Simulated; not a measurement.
**What do other settings change for glassy Ba4.1Hf30.6O65.3 (121 atoms)?**

Density of this cell: 8.55 g/cm³. The cell holds 121 atoms: 5 Ba, 37 Hf and 79 O. Its edges and angles: a = 11.844 Å, b = 11.844 Å, c = 11.844 Å, α = 90.0°, β = 90.0°, γ = 90.0°. 121 atoms (5 Ba, 37 Zr, 79 O) placed at random at 5.15 g/cm³, melted at 4500 K for 20 ps at fixed volume with the Morse and Coulomb pair potential with partial charges (Pedone, Malavasi, Menziani, Cormack and Segre, J. Phys. Chem. B 110, 11780 (2006)). Quenched from 4500 K to 300 K at 20 K/ps and fixed volume, held 20 ps at zero pressure. Then Zr was replaced by Hf (the potential has no terms for the new elements, so the cell is a start for a DFT relaxation).

Geometry: as in the input.

Reference run: Kohn-Sham DFT, PBE, PAW (set soft_2), plane waves, cutoff 420 eV, Γ point, fixed occupations.

| Quantity | Value |
| --- | --- |
| r.m.s. force component | 0.6479 eV/Å |
| pressure | -2.896 GPa |
| gap (highest filled to lowest empty level) | 3.232 eV |
| SCF cycles | 11 |
| time | 5.5 s on 1 × NVIDIA H100 80GB HBM3 with 6 threads of AMD EPYC 7R13 (Zen 3), shared host |

**Question.** The same geometry is run again with each of these changes. How far do the results move, and how long does each run take?
- functional HSE06
- functional r2SCAN (500 eV)
- functional LDA
- functional PBE0
- functional PBEsol
- functional B3LYP

Differences are against the plane-wave reference (Kohn-Sham DFT, PBE, PAW (set soft_2), plane waves), whose r.m.s. force component is 0.648 eV/Å. Times are for 1 × NVIDIA H100 80GB HBM3 with 6 threads of AMD EPYC 7R13 (Zen 3), shared host. The reference's time includes grids, which some other runs skip.

```csv
run,"Δ force, r.m.s. (meV/Å)",share of r.m.s. force (%),Δ pressure (GPa),Δ gap (eV),cycles,time,host memory (GiB),planned on the GPU (GiB)
reference,-,-,-,-,11,5.5 s,1.4,5.9
functional HSE06,105,16.2,-4.41,1.47,24,2.1 min,8.1,8.2
functional r2SCAN (500 eV),74.8,11.5,-4.47,0.420,11,6.5 s,1.6,7
functional LDA,141,21.7,-10.6,-0.148,11,4.5 s,1.4,6
functional PBE0,103,15.9,-4.38,2.23,21,1.9 min,8.1,8.2
functional PBEsol,71.6,11.0,-5.72,-0.08,11,4.6 s,1.4,5.9
functional B3LYP,70.4,10.9,-3.0e-4,1.80,23,1.9 min,8.2,8.2
```

Among the changes of functional, dispersion, potentials or spin set against this reference, functional LDA moves the forces most, by 141 meV/Å r.m.s. (22 %). The gap changes by +1.47 eV with HSE06. 

[Logs are printed without paths, hosts, clocks, repeated set-up lines and the standing remarks that a program may print on its own settings, such as how far it seeks lower states.]

[Hosts, paths, dates, database ids (printed as entryN), source tags and the programs' standing remarks are cut or masked in the printed files.]
